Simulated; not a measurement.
## GdP (Fm-3m): phonon inputs changed

Wanted: the effect of changed and faulty phonon settings on GdP (Fm-3m).

Program: an electronic-structure code. Level of theory: DFT PBEsol+U, scalar-relativistic, plane waves, PAW. Results are calculated unless marked as measured.

### 1. Starting point

The structure is cubic, space group Fm-3m (No. 225). Conventional cell: a = 5.665 Å, b = 5.665 Å, c = 5.665 Å, α = 90.00°, β = 90.00°, γ = 90.00°. Nearest to Gd lie 6 P at 2.83 Å. Nearest to P lie 6 Gd at 2.83 Å. Farther neighbours are not listed.

### 2. Modes at Γ

The cell comes from relaxations at this level that are not shown. The zone centre comes first: it holds the modes that light can see, as far as symmetry allows. No field response is asked, since the mesh shows no gap.

The input, input.yaml:

```yaml
crystal:
  lattice:
    - [0.0, 2.8323918353, 2.8323918353]
    - [2.8323918353, 0.0, 2.8323918353]
    - [2.8323918353, 2.8323918353, 0.0]
  atoms:
    - { symbol: Gd, position: [0.0, 0.0, 0.0], spin: 7.7 }
    - { symbol: P, position: [0.5, 0.5, 0.5] }
kpoints:
  mp_grid: { grid: [12, 12, 12] }
hamiltonian:
  xc: pbesol
  hubbard: { sites: [{ species: Gd, l: f, u_eff: 6.0 }] }
scf:
  occupations: { method: gaussian, width: 0.15 }
  convergence: { dr2_threshold: 1.0e-10 }
output:
  eigenvalues: true
  populations: true
magnetization:
  spin_polarized: true
phonons:
  method: dfpt
```

The run is started by

```console
$ dft run input.yaml --threads 8 --pin off --max-ram 14336MiB --backend cpu --events-out ev --progress --plain --runs-dir out
```

Numbers of over 12 decimals in the logs are rounded to 6 here.

The program printed:

```text
Gd: projections on atomic orbitals take those of the free atom [Kr 4d10] 4f7 5s2 5p6 5d1 6s2, of charge +0.00 (hamiltonian.pseudopotentials.projection_atoms); the dataset's partial waves leave at most 2.5e-4 of an orbital's norm unspanned inside its sphere
P: projections on atomic orbitals take those of the free atom [Ne] 3s2 3p3, of charge +0.00 (hamiltonian.pseudopotentials.projection_atoms); the dataset's partial waves leave at most 1.0e-7 of an orbital's norm unspanned inside its sphere
Engine: dft, x86_64-unknown-linux-gnu
Pseudopotentials: kind: paw
Pseudopotential: Gd, paw, valence charge 18, recommended cutoff 420 eV (normal), Gd.paw
Pseudopotential: P, paw, valence charge 5, recommended cutoff 420 eV (normal), P.paw
Functional definition: PBEsol
  exchange = pbesol_x
  correlation = pbesol_c
Crystal: 2 atoms, lattice volume = 45.445 Å³
Basis set: ecut = 420 eV, 893 PW (Γ), exchange–correlation on 54×54×54 points (8 copies of the dense FFT grid, shifted against one another)
Bands: 20, of which v1, the nominal top of the filled ones, is band 12 counted from 1 (11 counted from 0)
Symmetry: 48 space group operations
Space group: Fm-3m (ITA 225), of the structure as read, at distance tolerance 3.6e-5 Å
Magnetic group: BNS 225.116 (UNI 1618), of the structure as read, at distance tolerance 3.6e-5 Å
k-points: 72 of 1728
Non-local potential: Gd, projectors of the file, l = 0: 3, l = 1: 2, l = 2: 2, l = 3: 3
Non-local potential: P, projectors of the file, l = 0: 2, l = 1: 2, l = 2: 2
PAW form: soft (Blöchl's): semilocal exchange-correlation on the pseudo side does not see the compensation charge
PAW frozen core: Gd, regenerated for the run's functional, and the local potential with it (the file was generated under x = pbe(κ = 0.804, μ = 0.219515), c = pbe(β = 0.066725))
PAW frozen core: P, regenerated for the run's functional, and the local potential with it (the file was generated under x = pbe(κ = 0.804, μ = 0.219515), c = pbe(β = 0.066725))
PAW one-centre angular grid: Gd, 590 points (default); XC on 64 Gauss nodes
PAW one-centre angular grid: P, 110 points (default); XC on 64 Gauss nodes
Initial density: superposition of atomic densities (chi_scale 0.1, normalization cell, long waves kept (reshape's long-wave potential 0.00 eV rms))
Starting moments: Σ|m| = 7.7 μB on 1 of 2 sites
Initial wavefunctions: pseudopotential atomic-orbital guess
Functional: x = pbesol(κ = 0.804, μ = 0.123457), c = pbesol(β = 0.046)
SCF 1 converged in 12 iterations: F = -9971.109694 eV  dr2 = 3.83e-12
  greatest PAW one-centre occupation: 0.998 electrons in one spin orbital (limit 2), on the Gd atom at site 0 (counted from 0), in its partial waves of l = 0
k-points: 163 of 1728 (irreducible under 8 space group operations, time reversal used)
Initial density: read from a saved state, or passed on in memory by an earlier SCF of this step, an earlier step, the calling program or the single point that the run made first
Stability of the state it starts from, as read at its close in the collinear treatment: not read negative (Ritz values of 1 − χ₀K, real part plus size of imaginary part, from 0.92 to 0.99, by its mixing steps under the symmetry group of the SCF that read it); its run was given moments
Starting moments: Σ|m| = 7.7 μB on 1 of 2 sites; this step starts from the density that it was given
iter 1 solved again at ethr=1.31e-8 eV; its pass at ethr=3.10e-3 eV (dr2=3.00e-6 eV) is discarded
SCF iter   1: F=—  HF=-9971.109693 eV  |F-HF|=—  |Δ(HF+E_count)|=         —  Δρ=5.35e-8 (↑3.66e-8 ↓5.35e-8)  dr2=3.23e-12  dr2_m=3.68e-13  M=7.000 μB ∫|m|=7.213 μB  β_m=0.30  ethr=1.31e-8  ⟨swp⟩=5.1  Hψ=58455  notcnv=0
eigensolver tolerance schedule: the retry pair's looser diagonalisation over-reported the residual by 928597.90 of it (diagonalisation noise at an unbounded share of the residual, at the tolerance the schedule requests for it); recorded, not acted on — ethr = c·dr2/N_el stays at c = 1.0e-1
preconditioner: auto → Kerker (q_TF=auto, 2.436 Å⁻¹)  [metal: Δε(μ)=0.084 eV  Ē_g=14.029 eV  σ=0.150 eV  W_gap=0.29  n_scr=14 (ndim 8)  ℏωp=25.2 eV  f_vac=0.000  D(μ)=0.23/eV (n_scr^D=0)]
spin=Collinear: Kerker preconditioning applied to the charge; magnetization (m = ρ↑ − ρ↓) channel mixes plain (no charge-response kernel on spin).
SCF iter   2: F=—  HF=-9971.109694 eV  |F-HF|=—  |Δ(HF+E_count)|=   4.86e-7  Δρ=3.93e-8 (↑3.93e-8 ↓3.84e-8)  dr2=3.19e-12  dr2_m=5.84e-14  M=7.000 μB ∫|m|=7.213 μB  β_m=0.41  ethr=1.00e-12  ⟨swp⟩=7.3  Hψ=38729  notcnv=0
SCF iter   3: F=-9971.109694 eV  HF=-9971.109694 eV  |F-HF|=1.82e-12  |Δ(HF+E_count)|=  3.64e-12  Δρ=2.82e-8 (↑2.82e-8 ↓2.81e-8)  dr2=1.79e-12  dr2_m=2.98e-14  M=7.000 μB ∫|m|=7.213 μB  ethr=1.00e-12  ⟨swp⟩=3.2  Hψ=20929  notcnv=0
SCF 2 converged in 3 iterations: F = -9971.109694 eV  dr2 = 1.79e-12
DFPT response loops at Γ: preconditioner auto → Kerker (q_TF=auto, 2.436 Å⁻¹) (partly filled bands, converged f_vac=0.000); β = 1.00, the filter's whole step (`scf.mixing.beta` (0.30) is not read by the response loops under this deck's `scf.mixing.preconditioner`; to damp them name `kerker` or `kerker_dos`, under which they read `scf.mixing.beta`, and type it under 1.00, their step now; both keys bind the ground state too); Broyden in place of MSR1
SCF converged after 3 iterations
Magnetization: 7.0003 μB (15.0001 up, 7.9999 down)
Absolute magnetization: 7.2126 μB (∫|ρ↑−ρ↓|, with the PAW one-centre terms)
Spin contamination: 0.0254 ħ² per cell (⟨S²⟩ above its minimum at these occupations)
Per-site moments (μB) at R_I (Å): [(7.000616, 1.168362), (-0.099235, 1.168362)]
Free energy (F): -9971.109694 eV
Harris-Foulkes:  -9971.109694 eV  (|F-HF|=1.82e-12)
Internal energy: -9971.107099 eV  (E = F + TS)
E sigma→0 (E₀):  -9971.108396 eV
Entropy (-TS):   -0.002595 eV (-1.297 meV/atom)
Fermi energy:    11.409322 eV
--- Per-component energies (eV) ---
  E_band       = -30.212131
  E_kinetic    = 476.972230
  E_local      = -2206.031837  (includes V_loc(G=0)·N_el)
  E_nonlocal   = 321.905790
  E_hartree    = 912.366150
  E_xc         = -295.107237
  E_vxc        = -316.245240  (∫ρ·V_xc dr)
  E_hubbard    = 0.097945  (on-site DFT+U / exact-exchange correction)
  E_vhub       = -20.868221  (the Hubbard potential's part of the band-sum identity)
  E_paw        = -6898.996982  (= ΣΔE_a)
  E_vpaw       = -110.677106  (= ΣTr[D̂ρ^β])
  E_aug_tail   = 0.000003  (compensation charges beyond the density's cutoff)
  E_ewald      = -2283.020426
  E_core_change = 0.707267  (= ΣΔE_core)
  E_smearing   = -0.002595  (= −TS)
  E_closure    = 0.000000  (closes the sum)
  Σ components = -9971.109694   (vs F -9971.109694, Δ=0.00e0)
--- Band table (eV; the first three rows and the last of 326) ---
  k-point 0 ↑: bands = [... 8 lower, 4.0659, 4.1509, 4.1509, 4.1509, 12.1279, 12.1279, 12.1279, 12.6037, ... 4 higher]
  k-point 1 ↑: bands = [... 8 lower, 4.0691, 4.1469, 4.1469, 4.1511, 11.3291, 11.5432, 11.5432, 12.7976, ... 4 higher]
  k-point 2 ↑: bands = [... 8 lower, 4.0789, 4.1362, 4.1362, 4.1516, 10.1827, 10.7642, 10.7642, 13.1676, ... 4 higher]
  k-point 162 ↓: bands = [... 8 lower, 14.2718, 14.2718, 15.2820, 15.2854, 15.2854, 15.3614, 15.3798, 15.8263, ... 4 higher]
Occupation matrices written to <dir>
--- Phonons (Γ-DFPT): 2 representative perturbations + reference, on 163 of 1728 k-points (Σ response iterations 21) ---
  k mesh reduced under 8 symmetry operations, with k and −k counted as one. Each operation leaves every solved perturbation unchanged. A smaller set is not considered because the run has a Hubbard term
  ASR residual: 1.248e-5 → 0.000e0 eV/Å²; symmetrization residual: 5.760e-7 eV/Å²
  ASR residual per site (eV/Å²): 1.08e-5 1.25e-5
  Γ frequencies (cm⁻¹): 0.00 0.00 0.00 230.77 230.77 230.77
  non-analytic LO–TO correction: not included (Born effective charges unavailable; polar crystals: no LO–TO splitting at Γ)
--- Löwdin populations: 2 sites ---
  site symbol       q [e]    m [muB]
     0     Gd     17.6519     7.1413
     1      P      5.3094    -0.1429
  spilling = 0.001683 (of n_electrons = 23.000000)
```

The job ended after 29 s (8 threads of AMD EPYC 7R43, shared host; peak memory 1 GiB).

This step gave:

```
magnetization                                           : 7.000 μB
absolute magnetization                                  : 7.213 μB
site moments                                            : 7.001, -0.09923 μB
volume per atom                                         : 22.72 Å³
gap on the k-mesh                                       : 0 eV
sum-rule residual before enforcement                    : 1.25e-5 eV/Å²
point group                                             : m-3m
highest optical mode at the zone centre (no LO-TO term) : 230.8 cm⁻¹
lowest optical zone-centre mode                         : 230.8 cm⁻¹
```

Patterns of degenerate modes are one choice out of their space. The modes at Γ (shares of kinetic energy by element, %):

```
mode  frequency (cm⁻¹)  symmetry  Gd %  P %
   1               0.0  acoustic    84   16
   2               0.0  acoustic    84   16
   3               0.0  acoustic    84   16
   4             230.8       T1u    16   84
   5             230.8       T1u    16   84
   6             230.8       T1u    16   84
```

Displacements in mode 5 (230.8 cm⁻¹), the largest set to 1:
```
Gd1 -0.20  0.00  0.00
P2   1.00  0.00  0.00
```

Before it was imposed, the acoustic sum rule was missed by 1.2e-5 eV/Å². Small misses are needed for a sound result but don't prove that mesh and cutoff are converged. The lowest optical mode is real, 231 cm⁻¹.

### 3. Phonons on a q mesh

Stability and thermal properties need the whole zone. Linear response on a 4×4×4 q mesh gives force constants as far as a supercell of that size would.

input.yaml: that of step 2 with these lines changed.

```diff
@@ -23 +23,8 @@
   method: dfpt
+  qmesh: [4, 4, 4]
+  temperatures: { t_max: 1000, t_step: 50 }
+  qpath:
+    path:
+      - [[0.0, 0.0, 0.0], [0.5, 0.0, 0.5], [0.625, 0.25, 0.625]]
+      - [[0.375, 0.375, 0.75], [0.0, 0.0, 0.0], [0.5, 0.5, 0.5], [0.5, 0.25, 0.75], [0.5, 0.0, 0.5]]
+    npoints: 10
```

The program printed:

```text
[...]
Crystal: 2 atoms, lattice volume = 45.445 Å³
Basis set: ecut = 420 eV, 893 PW (Γ), exchange–correlation on 54×54×54 points (8 copies of the dense FFT grid, shifted against one another)
Bands: 20, of which v1, the nominal top of the filled ones, is band 12 counted from 1 (11 counted from 0)
Symmetry: 48 space group operations
[...]
k-points: 72 of 1728
[...]
Starting moments: Σ|m| = 7.7 μB on 1 of 2 sites
[...]
SCF 1 converged in 12 iterations: F = -9971.109694 eV  dr2 = 3.83e-12
[...]
k-points: 163 of 1728 (irreducible under 8 space group operations, time reversal used)
[...]
SCF iter   3: F=-9971.109694 eV  HF=-9971.109694 eV  |F-HF|=1.82e-12  |Δ(HF+E_count)|=  3.64e-12  Δρ=2.82e-8 (↑2.82e-8 ↓2.81e-8)  dr2=1.79e-12  dr2_m=2.98e-14  M=7.000 μB ∫|m|=7.213 μB  ethr=1.00e-12  ⟨swp⟩=3.2  Hψ=20929  notcnv=0
SCF 2 converged in 3 iterations: F = -9971.109694 eV  dr2 = 1.79e-12
[...]
SCF iter   3: F=-9971.109694 eV  HF=-9971.109694 eV  |F-HF|=1.82e-12  |Δ(HF+E_count)|=  1.82e-12  Δρ=2.63e-8 (↑2.63e-8 ↓2.34e-8)  dr2=1.27e-12  dr2_m=4.68e-14  M=7.000 μB ∫|m|=7.213 μB  ethr=1.00e-12  ⟨swp⟩=1.0  Hψ=6342  notcnv=0
SCF 3 converged in 3 iterations: F = -9971.109694 eV  dr2 = 1.27e-12
phonons: the bands overlap, so this run is a metal and interpolates without the dipole-dipole term. If the crystal is really an insulator or semiconductor, its LO-TO splitting is missing
[...]
NSCF: frozen V_eff on 72 k-points
[...]
DFPT response loops at q = (0, 0, 0.25) (fractional): preconditioner auto → Kerker (q_TF=auto, 2.436 Å⁻¹) (partly filled bands, converged f_vac=0.000); β = 1.00, the filter's whole step (`scf.mixing.beta` (0.30) is not read by the response loops under this deck's `scf.mixing.preconditioner`; to damp them name `kerker` or `kerker_dos`, under which they read `scf.mixing.beta`, and type it under 1.00, their step now; both keys bind the ground state too); Anderson in place of MSR1
[...]
SCF converged after 3 iterations
Magnetization: 7.0003 μB (15.0001 up, 7.9999 down)
Absolute magnetization: 7.2126 μB (∫|ρ↑−ρ↓|, with the PAW one-centre terms)
[...]
Per-site moments (μB) at R_I (Å): [(7.000616, 1.168362), (-0.099235, 1.168362)]
Free energy (F): -9971.109694 eV
[...]
Internal energy: -9971.107099 eV  (E = F + TS)
E sigma→0 (E₀):  -9971.108396 eV
Entropy (-TS):   -0.002595 eV (-1.297 meV/atom)
Fermi energy:    11.409322 eV
[...]
--- Band table (eV; the first three rows and the last of 326) ---
  k-point 0 ↑: bands = [... 8 lower, 4.0659, 4.1509, 4.1509, 4.1509, 12.1279, 12.1279, 12.1279, 12.6037, ... 4 higher]
  k-point 1 ↑: bands = [... 8 lower, 4.0691, 4.1469, 4.1469, 4.1511, 11.3291, 11.5432, 11.5432, 12.7976, ... 4 higher]
  k-point 2 ↑: bands = [... 8 lower, 4.0789, 4.1362, 4.1362, 4.1516, 10.1827, 10.7642, 10.7642, 13.1676, ... 4 higher]
  k-point 162 ↓: bands = [... 8 lower, 14.2718, 14.2718, 15.2820, 15.2854, 15.2854, 15.3614, 15.3798, 15.8263, ... 4 higher]
Occupation matrices written to <dir>
[...]
ASR residual: 1.248e-5 → 0.000e0 eV/Å²; symmetrization residual: 5.760e-7 eV/Å²
  ASR residual per site (eV/Å²): 1.08e-5 1.25e-5
  Γ frequencies (cm⁻¹): 0.00 0.00 0.00 230.77 230.77 230.77
--- Phonons (arbitrary-q DFPT): 8 irreducible q on the 4×4×4 mesh ---
  q = [0.0000, 0.0000, 0.0000] (star 1, of the zone-centre solve; hermiticity 2.27e-7, symmetrization 1.16e-13): -0.00 -0.00 -0.00 230.77 230.77 230.77
  q = [0.0000, 0.0000, 0.2500] (star 8, 2 solved perturbations in 936 linear systems a pass and spin channel, the states on 364 of 1728 k-point pairs; hermiticity 9.81e-11, symmetrization 4.72e-13): 75.87 75.87 109.41 244.63 244.63 295.68
[...]
sum rule: each row above includes the acoustic sum rule's correction from the zone centre's row sums; it moved no ω² by more than (0.33 cm⁻¹)²
  mesh force constants: q→R imaginary residual 2.89e-18; ASR residual 1.248e-5 → 0.000e0 eV/Å²; symmetrization residual 8.882e-15 eV/Å²
  interpolated dispersion: 62 rows × 6 modes
  density of states and harmonic sums: on the 20×20×20 q-mesh, interpolated from the force constants of a 4×4×4 supercell (no non-analytic term)
  largest difference from the sums on the solved wave vectors: F 1.25e-2 eV, S 1.65e-5 and C_V 4.01e-6 eV/K
  zero-point energy: 0.068987 eV/cell   skipped modes (ω ≤ 0): 3   left out of the sums: 6.25e-5 of the cell's modes: C_V's classical limit lies that fraction below 3 k_B per atom; for a crystal, a wire or a layer, F and S can be off by more, and a phonons.interpolated_qmesh denser along its periods is the remedy for the sampling
--- Löwdin populations: 2 sites ---
  site symbol       q [e]    m [muB]
     0     Gd     17.6519     7.1413
     1      P      5.3094    -0.1429
  spilling = 0.001683 (of n_electrons = 23.000000)
```

Wall time 8.5 min (8 threads); peak memory 6.6 GiB.

This step gave:

| Quantity | Value |
| --- | --- |
| lowest frequency on the path | 0 cm⁻¹ |
| highest frequency on the path or at a solved wavevector | 306.9 cm⁻¹ |
| mean frequency | 185.5 cm⁻¹ |
| Debye temperature (second moment) | 376 K |
| logarithmic mean frequency | 165.3 cm⁻¹ |
| lowest mode on the q mesh (acoustic modes at Γ apart) | 63.73 cm⁻¹ |
| zero-point energy per atom | 34.49 meV |
| heat capacity at 300 K | 23.11 J/(mol atoms K) |
| vibrational entropy at 300 K | 31.69 J/(mol atoms K) |
| edges of the widest gap between branches, on path and mesh | 164.2, 230.8 cm⁻¹ |

Frequencies (cm⁻¹) solved at each irreducible wavevector; negative means imaginary. Frequencies by wavevector, by row:

```
q in reciprocal lattice units  star  mode 1  mode 2  mode 3  mode 4  mode 5  mode 6
                        0 0 0     1       0       0       0   230.8   230.8   230.8
                     0 0 0.25     8    75.9    75.9   109.4   244.6   244.6   295.7
                     0 0 -0.5     4   105.9   105.9   164.2   252.9   252.9   302.9
                  0 0.25 0.25     6    63.7    63.7     122   241.8   241.8   284.4
                  0 0.25 -0.5    24     101   109.9   135.7   247.4   262.9   286.1
                 0 0.25 -0.25    12    87.7   106.1     145   255.4   259.7   293.5
                  0 -0.5 -0.5     3    92.4    92.4     119   234.7   234.7   271.9
              0.25 -0.5 -0.25     6   107.2   107.2   131.2   264.1   264.1   275.4
```

Symmetry leaves 8 wavevectors to solve. The lowest mode among them, the acoustic zeros apart, lies at q = (0, 0.25, 0.25) and is real, 63.7 cm⁻¹.

[end of part 1 of 2]

[Logs are printed without paths, hosts, clocks, repeated set-up lines and the standing remarks that a program may print on its own settings, such as how far it seeks lower states.]

[Hosts, paths, dates, database ids (printed as entryN), source tags and the programs' standing remarks are cut or masked in the printed files.]
